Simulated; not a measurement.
# Ni4N: parallel and opposed starts

Wanted: the moments of Ni4N and the energy of each order that was tried.

Program: an electronic-structure code. Level of theory: PBEsol; plane-wave spin-polarised DFT, collinear, PAW, self-consistent single point; PAW set soft_1. Results are calculated unless marked as measured.

This is a report of a sequence of runs, with most program output left out.

## (1) The starting structure

It takes space group Pm-3m (No. 221, cubic). Conventional cell: a = 3.715 Å, b = 3.715 Å, c = 3.715 Å, α = 90.00°, β = 90.00°, γ = 90.00°. Ni has 12 Ni at 2.63 Å nearest. Nearest to Ni lie 2 N at 1.86 Å. Nearest to N lie 6 Ni at 1.86 Å. Farther neighbours and most contacts between anions are not listed.

## (2) Run 1 (ferro ++++)

The first start has every moment pointing the same way.

The input, input.yaml:

```yaml
crystal:
  lattice:
    - [3.715139, 0.0, 0.0]
    - [0.0, 3.715139, 0.0]
    - [0.0, 0.0, 3.715139]
  atoms:
    - { symbol: Ni, position: [0.0, 0.0, 0.0], spin: 1.0 }
    - { symbol: Ni, position: [0.5, 0.5, 0.0], spin: 1.0 }
    - { symbol: Ni, position: [0.5, 0.0, 0.5], spin: 1.0 }
    - { symbol: Ni, position: [0.0, 0.5, 0.5], spin: 1.0 }
    - { symbol: "N", position: [0.5, 0.5, 0.5] }
magnetization:
  spin_polarized: true
kpoints:
  mp_grid: { grid: [10, 10, 10] }
hamiltonian:
  xc: pbesol
  pseudopotentials: { kind: paw, paw: { folder: soft_1 }, xc_functional: pbe }
scf:
  occupations: { method: fermi_dirac, width: 0.1 }
  lower_state_search: "off"
checkpoint:
  write: ground.run
  compress: false
  write_wavefunctions: false
  write_every: 100000
```

The run is started by

```bash
> dft run input.yaml --threads 4 --pin off --max-ram 8192MiB --backend cpu --events-out ev --progress --plain --runs-dir out
```

Wall time 6.3 s (4 threads of Arm Neoverse V2, shared host); peak memory 0.48 GiB.

Site moment by atom:

| atom | site moment (μB) |
| --- | --- |
| Ni1 | 0.663 |
| Ni2 | 0.232 |
| Ni3 | 0.232 |
| Ni4 | 0.232 |
| N5 | 0.025 |

The run ends ferromagnetic, with moments up to 0.663 μB.

## (3) Start 2: antiferro ++−−

Opposed moments come next; the k mesh has the same density, so that energies compare.

Edit input.yaml of step 2 so:

```diff
@@ -8,4 +8,4 @@
     - { symbol: Ni, position: [0.5, 0.5, 0.0], spin: 1.0 }
-    - { symbol: Ni, position: [0.5, 0.0, 0.5], spin: 1.0 }
-    - { symbol: Ni, position: [0.0, 0.5, 0.5], spin: 1.0 }
+    - { symbol: Ni, position: [0.5, 0.0, 0.5], spin: -1.0 }
+    - { symbol: Ni, position: [0.0, 0.5, 0.5], spin: -1.0 }
     - { symbol: "N", position: [0.5, 0.5, 0.5] }
```

Run time: 20 s. Hardware: 4 threads; peak memory 0.69 GiB.

Site moment by atom:

| atom | site moment (μB) |
| --- | --- |
| Ni1 | 0.663 |
| Ni2 | 0.232 |
| Ni3 | 0.232 |
| Ni4 | 0.232 |
| N5 | 0.025 |

The run ends ferromagnetic, with moments up to 0.663 μB; some typed moments turned over.

## (4) Order 3, typed as antiferro q=(1/2,1/2,1/2) +−+−+−+−

Wavevectors q are in fractions of the reciprocal vectors of the first cell as typed.

This order needs a doubled cell of 10 atoms.

input.yaml, the sections that differ from step 3:

```yaml
crystal:
  lattice:
    - [7.430278, 0.0, 0.0]
    - [3.715139, 3.715139, 0.0]
    - [3.715139, 0.0, 3.715139]
  atoms:
    - { symbol: Ni, position: [0.0, 0.0, 0.0], spin: 1.0 }
    - { symbol: Ni, position: [0.5, 0.0, 0.0], spin: -1.0 }
    - { symbol: Ni, position: [0.0, 0.5, 0.0], spin: 1.0 }
    - { symbol: Ni, position: [0.5, 0.5, 0.0], spin: -1.0 }
    - { symbol: Ni, position: [0.0, 0.0, 0.5], spin: 1.0 }
    - { symbol: Ni, position: [0.5, 0.0, 0.5], spin: -1.0 }
    - { symbol: Ni, position: [0.5, 0.5, 0.5], spin: 1.0 }
    - { symbol: Ni, position: [0.0, 0.5, 0.5], spin: -1.0 }
    - { symbol: "N", position: [0.75, 0.5, 0.5] }
    - { symbol: "N", position: [0.25, 0.5, 0.5] }
kpoints:
  mp_grid: { grid: [5, 10, 10] }
# magnetization, hamiltonian, scf, checkpoint: as in step 3
```

It took 17 s on 4 threads; peak memory 1 GiB.

Site moment by atom:

| atom | site moment (μB) |
| --- | --- |
| Ni1 | 0.337 |
| Ni2 | -0.337 |
| Ni3 | 0.000 |
| Ni4 | 0.000 |
| Ni5 | 0.000 |
| Ni6 | 0.000 |
| Ni7 | 0.000 |
| Ni8 | 0.000 |
| N9 | 0.000 |
| N10 | 0.000 |

The run ends antiferromagnetic, with moments up to 0.337 μB; some typed moments fell under 0.15 μB, 4.14 meV an atom above the first run in free energy.

## (5) Start 4: antiferro q=(0,0,1/2) +−−++−−+

A self-consistent run from these starting moments shows which magnetic state they lead to.

This order needs a doubled cell of 10 atoms.

This run holds the same structure in another cell (a 7.430 → 3.715 Å, b 5.254 → 3.715 Å, c 5.254 → 7.430 Å, α 60.0 → 90.0°, β 45.0 → 90.0°, γ 45.0 → 90.0°).

input.yaml, the sections that differ from step 4:

```yaml
crystal:
  lattice:
    - [3.715139, 0.0, 0.0]
    - [0.0, 3.715139, 0.0]
    - [0.0, 0.0, 7.430278]
  atoms:
    - { symbol: Ni, position: [0.0, 0.0, 0.0], spin: 1.0 }
    - { symbol: Ni, position: [0.0, 0.0, 0.5], spin: -1.0 }
    - { symbol: Ni, position: [0.5, 0.5, 0.0], spin: -1.0 }
    - { symbol: Ni, position: [0.5, 0.5, 0.5], spin: 1.0 }
    - { symbol: Ni, position: [0.5, 0.0, 0.25], spin: 1.0 }
    - { symbol: Ni, position: [0.5, 0.0, 0.75], spin: -1.0 }
    - { symbol: Ni, position: [0.0, 0.5, 0.25], spin: -1.0 }
    - { symbol: Ni, position: [0.0, 0.5, 0.75], spin: 1.0 }
    - { symbol: "N", position: [0.5, 0.5, 0.25] }
    - { symbol: "N", position: [0.5, 0.5, 0.75] }
kpoints:
  mp_grid: { grid: [10, 10, 5] }
# magnetization, hamiltonian, scf, checkpoint: as in step 4
```

Wall time 38 s (4 threads); peak memory 0.98 GiB.

The run ends antiferromagnetic, with moments up to 0.390 μB; some typed moments fell under 0.15 μB, 3.92 meV an atom above the first run in free energy.

## (6) Order 5, typed as antiferro q=(0,0,1/2) +−+−+−−+

This order needs a doubled cell of 10 atoms.

Edit input.yaml of step 5 so:

```diff
@@ -8,4 +8,4 @@
     - { symbol: Ni, position: [0.0, 0.0, 0.5], spin: -1.0 }
-    - { symbol: Ni, position: [0.5, 0.5, 0.0], spin: -1.0 }
-    - { symbol: Ni, position: [0.5, 0.5, 0.5], spin: 1.0 }
+    - { symbol: Ni, position: [0.5, 0.5, 0.0], spin: 1.0 }
+    - { symbol: Ni, position: [0.5, 0.5, 0.5], spin: -1.0 }
     - { symbol: Ni, position: [0.5, 0.0, 0.25], spin: 1.0 }
```

Elapsed: 33 s, on 4 threads; peak memory 0.97 GiB.

The run ends antiferromagnetic, with moments up to 0.390 μB; some typed moments fell under 0.15 μB, 3.92 meV an atom above the first run in free energy.

## (7) The states side by side

Lowest of the starts tried; no proof of the ground state; «order kept» is no where a typed moment turned over or fell under 0.15 μB. Ranking, by row:

| typed order | final state | order kept | energy over the lowest (meV an atom) | energy (meV a magnetic atom) | largest moment (μB) | net moment (μB a cell) | atoms |
| --- | --- | --- | --- | --- | --- | --- | --- |
| antiferro ++-- | ferromagnetic | no | 0 | 0 | 0.663 | 1.367 | 5 |
| ferro ++++ | ferromagnetic | yes | 0 | 0 | 0.663 | 1.367 | 5 |
| antiferro q=(0,0,1/2) +--++--+ | antiferromagnetic | no | 3.916 | 4.894 | 0.39 | 0 | 10 |
| antiferro q=(0,0,1/2) +-+-+--+ | antiferromagnetic | no | 3.916 | 4.894 | 0.39 | 0 | 10 |
| antiferro q=(1/2,1/2,1/2) +-+-+-+- | antiferromagnetic | no | 4.138 | 5.173 | 0.337 | 0 | 10 |

## (8) Summary of results

```
lowest state found                : ferromagnetic (typed antiferro ++−−)
largest site moment in that state : 0.663 μB
net moment a cell in that state   : 1.37 μB
next state                        : antiferromagnetic, 4.89 meV a magnetic atom higher
```

What this shows: Of the runs that finished, the ferromagnetic state from the start «antiferro ++−−» lies lowest, with moments up to 0.663 μB, 4.9 meV a magnetic atom below the next, an antiferromagnetic state. 4 of 5 starts lost or turned typed moments, so their energies belong to the state reached, not the one typed. These are free energies at a smearing of 0.1 eV; extrapolated to zero width the step to the next state is 8.18 meV a magnetic atom.

Caveats: Only free energies at a smearing of 0.1 eV are compared; with states at the Fermi level the differences shift at zero width. Only 3 distinct collinear end states were compared; further patterns, canted and longer-period orders are not in the ranking. The cell is a computed entry of a database, at its computed volume; whether it is the phase that this substance takes at low temperature was not checked, so the results belong to this structure alone. The program's own search for lower states was off in the run that this rests on.

[Logs and program files are shortened in this print: banners, set-up blocks, solver, clock and traceback lines can be left out without a mark of their own.]

[Logs are printed without paths, hosts, clocks, repeated set-up lines and the standing remarks that a program may print on its own settings, such as how far it seeks lower states.]

[Hosts, paths, dates, database ids (printed as entryN), source tags and the programs' standing remarks are cut or masked in the printed files.]

[Where a cell is said to come from a database of computed structures, the database is the Materials Project.]
